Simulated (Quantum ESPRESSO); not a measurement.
# Magnetic state of TmMg from several starts

Does TmMg prefer parallel or opposed moments, or none?

Program: Quantum ESPRESSO 7.5. Level of theory: PBE with U = 6 eV on Tm f (atomic projectors); plane waves with SSSP 1.3 efficiency PBE potentials, no spin-orbit coupling. Results are calculated unless marked as measured.

This is a report of a sequence of runs, with most program output left out.

## Step 1: Set-up

The structure is cubic, space group Pm-3m (No. 221). Conventional cell: a = 3.749 Å, b = 3.749 Å, c = 3.749 Å, α = 90.00°, β = 90.00°, γ = 90.00°. Nearest to Tm lie 8 Mg at 3.25 Å. Nearest to Mg lie 8 Tm at 3.25 Å. Farther neighbours are not listed.

As a file:

```cif
data_structure
_symmetry_space_group_name_H-M 'Pm-3m'
_symmetry_Int_Tables_number 221
_cell_length_a 3.7490
_cell_length_b 3.7490
_cell_length_c 3.7490
_cell_angle_alpha 90.000
_cell_angle_beta 90.000
_cell_angle_gamma 90.000
_cell_volume 52.69
loop_
_atom_site_label
_atom_site_type_symbol
_atom_site_symmetry_multiplicity
_atom_site_Wyckoff_symbol
_atom_site_fract_x
_atom_site_fract_y
_atom_site_fract_z
_atom_site_occupancy
Tm1 Tm 1 b 0.50000 0.50000 0.50000 1
Mg1 Mg 1 a 0.00000 0.00000 0.00000 1
```

The cell comes from the Crystallography Open Database.

## Step 2: Run 1, typed as ferro +

The signs are those of the starting moments on the seeded atoms, the atoms that are given a moment.

The input, pw.in:

```
&CONTROL
  calculation = 'scf'
  prefix = 'pwscf'
  outdir = './tmp'
  pseudo_dir = './pseudo'
  disk_io = 'nowf'
/
&SYSTEM
  ibrav = 0
  nat = 2
  ntyp = 2
  ecutwfc = 50
  ecutrho = 400
  nbnd = 20
  occupations = 'smearing'
  smearing = 'fd'
  degauss = 0.00999582
  nspin = 2
  starting_magnetization(1) = 0.087
  starting_magnetization(2) = 0
/
&ELECTRONS
  conv_thr = 4d-09
  electron_maxstep = 150
  mixing_beta = 0.3
/
ATOMIC_SPECIES
Tm    168.9342 Tm.paw.z_23.atompaw.wentzcovitch.v1.2.upf
Mg     24.3050 Mg.pbe-n-kjpaw_psl.0.3.0.UPF
CELL_PARAMETERS angstrom
   3.7490000000    0.0000000000    0.0000000000
   0.0000000000    3.7490000000    0.0000000000
   0.0000000000    0.0000000000    3.7490000000
ATOMIC_POSITIONS crystal
Tm      0.5000000000    0.5000000000    0.5000000000
Mg      0.0000000000    0.0000000000    0.0000000000
K_POINTS automatic
8 8 8 0 0 0
HUBBARD {atomic}
U Tm-4f 6.0000
```

Command:

```sh
> OMP_NUM_THREADS=1 mpirun -n 2 pw.x -nk 2 -in pw.in > pw.out
```

Wall time 80 s (2 MPI ranks of Arm Neoverse V1, shared host); peak memory 0.66 GiB.

Spin moment in the atom's sphere by atom:

```
atom  spin moment in the atom's sphere (μB)
 Tm1                                   1.03
 Mg2                                  -0.02
```

Numbers from this step:

```
smearing term TS       : 0.4220 eV
magnetization          : 0.973 μB
absolute magnetization : 1.091 μB
final state            : ferromagnetic
```

## Step 3: Run 2 (antiferro q=(0,0,1/2) +−)

This order needs a doubled cell of 4 atoms. The wavevector q is in fractions of the reciprocal vectors of the crystal's primitive cell, as the cells of these inputs are built from it; moments change sign between cells as cos(2π q·R).

The input, pw.in:

```
&CONTROL
  calculation = 'scf'
  prefix = 'pwscf'
  outdir = './tmp'
  pseudo_dir = './pseudo'
  disk_io = 'nowf'
/
&SYSTEM
  ibrav = 0
  nat = 4
  ntyp = 3
  ecutwfc = 50
  ecutrho = 400
  nbnd = 34
  occupations = 'smearing'
  smearing = 'fd'
  degauss = 0.00999582
  nspin = 2
  starting_magnetization(1) = 0.087
  starting_magnetization(2) = -0.087
  starting_magnetization(3) = 0
/
&ELECTRONS
  conv_thr = 8d-09
  electron_maxstep = 150
  mixing_beta = 0.3
/
ATOMIC_SPECIES
Tm1   168.9342 Tm.paw.z_23.atompaw.wentzcovitch.v1.2.upf
Tm2   168.9342 Tm.paw.z_23.atompaw.wentzcovitch.v1.2.upf
Mg     24.3050 Mg.pbe-n-kjpaw_psl.0.3.0.UPF
CELL_PARAMETERS angstrom
   3.7490000000    0.0000000000    0.0000000000
   0.0000000000    3.7490000000    0.0000000000
   0.0000000000    0.0000000000    7.4980000000
ATOMIC_POSITIONS crystal
Tm1     0.5000000000    0.5000000000    0.2500000000
Tm2     0.5000000000    0.5000000000    0.7500000000
Mg      0.0000000000    0.0000000000    0.0000000000
Mg      0.0000000000    0.0000000000    0.5000000000
K_POINTS automatic
8 8 4 0 0 0
HUBBARD {atomic}
U Tm1-4f 6.0000
U Tm2-4f 6.0000
```

Wall time 29 min (2 MPI ranks); peak memory 1.4 GiB.

Residual by cycle:

cycle, log10 residual and a bar from the least value:
```
        1        1.7 ##############################
       14        0.0 ####################
       26       -1.4 ###########
       39       -3.0 ##
       52       -2.9 ###
       64       -2.4 #####
       77       -2.0 ########
       89       -2.6 ####
      102       -2.1 #######
      115       -2.4 #####
      127       -2.3 ######
      140       -3.3
```

The run was cut off at its time limit.

After 140 cycles the residual stands at 5.0e-4.

## Step 4: Run 3, typed as antiferro q=(0,1/2,1/2) +−

This order needs a doubled cell of 4 atoms.

pw.in: that of step 3 with these lines changed.

```diff
@@ -33,11 +33,11 @@
    3.7490000000    0.0000000000    0.0000000000
-   0.0000000000    3.7490000000    0.0000000000
-   0.0000000000    0.0000000000    7.4980000000
+   0.0000000000    7.4980000000    0.0000000000
+   0.0000000000    3.7490000000    3.7490000000
 ATOMIC_POSITIONS crystal
-Tm1     0.5000000000    0.5000000000    0.2500000000
-Tm2     0.5000000000    0.5000000000    0.7500000000
+Tm1     0.5000000000    0.0000000000    0.5000000000
+Tm2     0.5000000000    0.5000000000    0.5000000000
 Mg      0.0000000000    0.0000000000    0.0000000000
-Mg      0.0000000000    0.0000000000    0.5000000000
+Mg      0.0000000000    0.5000000000    0.0000000000
 K_POINTS automatic
-8 8 4 0 0 0
+8 4 8 0 0 0
 HUBBARD {atomic}
```

Run time: 25 min. Hardware: 2 MPI ranks; peak memory 1.4 GiB.

Residual by cycle:

cycle, log10 residual and a bar from the least value:
```
        1        1.7 ##############################
        9        1.5 ############################
       18       -0.6 #######
       26        0.2 ###############
       34        0.6 ###################
       43       -0.5 ########
       51       -0.3 ##########
       60       -0.4 #########
       68       -0.8 #####
       76       -1.0 ###
       85       -0.2 ###########
       93       -1.3
```

The run was cut off at its time limit.

After 93 cycles the residual stands at 0.052.

## Step 5: Start 4: antiferro q=(1/2,1/2,1/2) +−

The cell is doubled to 4 atoms to hold this order.

pw.in: that of step 4 with these lines changed.

```diff
@@ -32,12 +32,12 @@
 CELL_PARAMETERS angstrom
-   3.7490000000    0.0000000000    0.0000000000
-   0.0000000000    7.4980000000    0.0000000000
-   0.0000000000    3.7490000000    3.7490000000
+   7.4980000000    0.0000000000    0.0000000000
+   3.7490000000    3.7490000000    0.0000000000
+   3.7490000000    0.0000000000    3.7490000000
 ATOMIC_POSITIONS crystal
-Tm1     0.5000000000    0.0000000000    0.5000000000
-Tm2     0.5000000000    0.5000000000    0.5000000000
+Tm1     0.7500000000    0.5000000000    0.5000000000
+Tm2     0.2500000000    0.5000000000    0.5000000000
 Mg      0.0000000000    0.0000000000    0.0000000000
-Mg      0.0000000000    0.5000000000    0.0000000000
+Mg      0.5000000000    0.0000000000    0.0000000000
 K_POINTS automatic
-8 4 8 0 0 0
+4 8 8 0 0 0
 HUBBARD {atomic}
```

It took 11 min on 2 MPI ranks; peak memory 1.3 GiB.

Numbers from this step:

| Property | Result |
| --- | --- |
| smearing term TS | 0.4372 eV |
| magnetization | -0.282 μB |
| absolute magnetization | 2.54 μB |
| final state | ferrimagnetic |
| largest moment | 1.401 μB |

## Step 6: Start 5: no spin polarisation

The input, pw.in:

```
&CONTROL
  calculation = 'scf'
  prefix = 'pwscf'
  outdir = './tmp'
  pseudo_dir = './pseudo'
  disk_io = 'nowf'
/
&SYSTEM
  ibrav = 0
  nat = 2
  ntyp = 2
  ecutwfc = 50
  ecutrho = 400
  nbnd = 19
  occupations = 'smearing'
  smearing = 'fd'
  degauss = 0.00999582
/
&ELECTRONS
  conv_thr = 4d-09
  electron_maxstep = 150
  mixing_beta = 0.3
/
ATOMIC_SPECIES
Tm    168.9342 Tm.paw.z_23.atompaw.wentzcovitch.v1.2.upf
Mg     24.3050 Mg.pbe-n-kjpaw_psl.0.3.0.UPF
CELL_PARAMETERS angstrom
   3.7490000000    0.0000000000    0.0000000000
   0.0000000000    3.7490000000    0.0000000000
   0.0000000000    0.0000000000    3.7490000000
ATOMIC_POSITIONS crystal
Tm      0.5000000000    0.5000000000    0.5000000000
Mg      0.0000000000    0.0000000000    0.0000000000
K_POINTS automatic
8 8 8 0 0 0
HUBBARD {atomic}
U Tm-4f 6.0000
```

It took 52 s on 2 MPI ranks; peak memory 0.6 GiB.

Read from the output:

| Property | Result |
| --- | --- |
| smearing term TS | 0.4126 eV |
| final state | non-magnetic (no spin polarisation) |

## Step 7: An input with a fault

As a test, an input with a fault in it is run.

pw.in: that of step 6 with these lines changed.

```diff
@@ -13,3 +13,3 @@
   ecutrho = 400
-  nbnd = 19
+  nbnd = 20
   occupations = 'smearing'
@@ -17,2 +17,5 @@
   degauss = 0.00999582
+  nspin = 2
+  starting_magnetization(1) = 0.087
+  starting_magnetization(2) = 0
 /
@@ -20,3 +23,3 @@
   conv_thr = 4d-09
-  electron_maxstep = 150
+  electron_maxstep = 50
   mixing_beta = 0.3
@@ -36,2 +39,2 @@
 HUBBARD {atomic}
-U Tm-4f 6.0000
+U Tm-4f -4.0000
```

Elapsed: 0.51 s, on 2 MPI ranks; peak memory 0.05 GiB.

The program refused the input before any cycle.

The program's message: “card_hubbard (2): Unknown case for lda_plus_u_kind...”

The fault put into the input: a negative U.

## Step 8: Ranking

An order is kept where moments of 0.15 μB or more survive with the typed signs; meshes match where a doubled cell samples the same k points as the first cell.

Ferrimagnetic means that a moment over 0.15 μB on a transition or rare-earth metal, induced ones included, opposes the net moment. Orders:

```
                       start    final state  typed order kept  energy over the lowest (meV a seeded atom)  largest site moment (μB)  net moment (μB a cell of the first run)  mesh matched  CPU time (s)
                     ferro +  ferromagnetic               yes                                        1505                     1.028                                   0.9734           yes           159
antiferro q=(1/2,1/2,1/2) +-  ferrimagnetic               yes                                           0                     1.401                                    0.141           yes          1316
        no spin polarisation   non-magnetic                 -                                        1729                         0                                        0           yes         104.8
```

## Step 9: Fillings of the first corrected shells

```
                       start  type  spin                         occupation numbers
                     ferro +    Tm    up  0.994 0.994 0.994 0.995 0.996 0.996 0.996
                     ferro +    Tm  down  0.843 0.845 0.845 0.845 0.855 0.855 0.855
antiferro q=(1/2,1/2,1/2) +-   Tm1    up  0.993 0.993 0.993 0.994 0.994 0.994 0.998
antiferro q=(1/2,1/2,1/2) +-   Tm1  down  0.000 0.987 0.987 0.987 0.987 0.987 0.987
antiferro q=(1/2,1/2,1/2) +-   Tm2    up  0.543 0.543 0.543 0.998 0.998 0.998 0.998
antiferro q=(1/2,1/2,1/2) +-   Tm2  down  0.999 1.000 1.000 1.000 1.000 1.000 1.000
```

## Step 10: Outcome

| Quantity | Value |
| --- | --- |
| moments, largest by run | 1.03, 1.40, 0 μB |
| spread of the energies of the runs with moments | 1505 meV a seeded atom |

**Reading.** Under a U these runs seem to end in unlike orbital states: the fillings of their corrected shells differ, or their energies lie too far apart for exchange alone. The differences are then no exchange energies, and the ranking says little of the magnetic order. Seeding all runs from one set of occupation matrices is the usual remedy. Open 4f shells have many stationary orbital fillings, so the state need not be the lowest, and spin-only moments miss the orbital part. Energies are free energies at an electronic temperature of 1580 K, which lowers moments and differences where the moments are itinerant. Degenerate orbitals of a corrected shell are partly filled. Whether a state of lower symmetry lies under this one was not tested; under a U it often does.

[Logs and program files are shortened in this print: banners, set-up blocks, solver, clock and traceback lines can be left out without a mark of their own.]

[Logs are printed without paths, hosts, clocks, repeated set-up lines and the standing remarks that a program may print on its own settings, such as how far it seeks lower states.]

[Hosts, paths, dates, database ids (printed as entryN), source tags and the programs' standing remarks are cut or masked in the printed files.]

[Where a cell is said to come from a database of computed structures, the database is the Materials Project.]
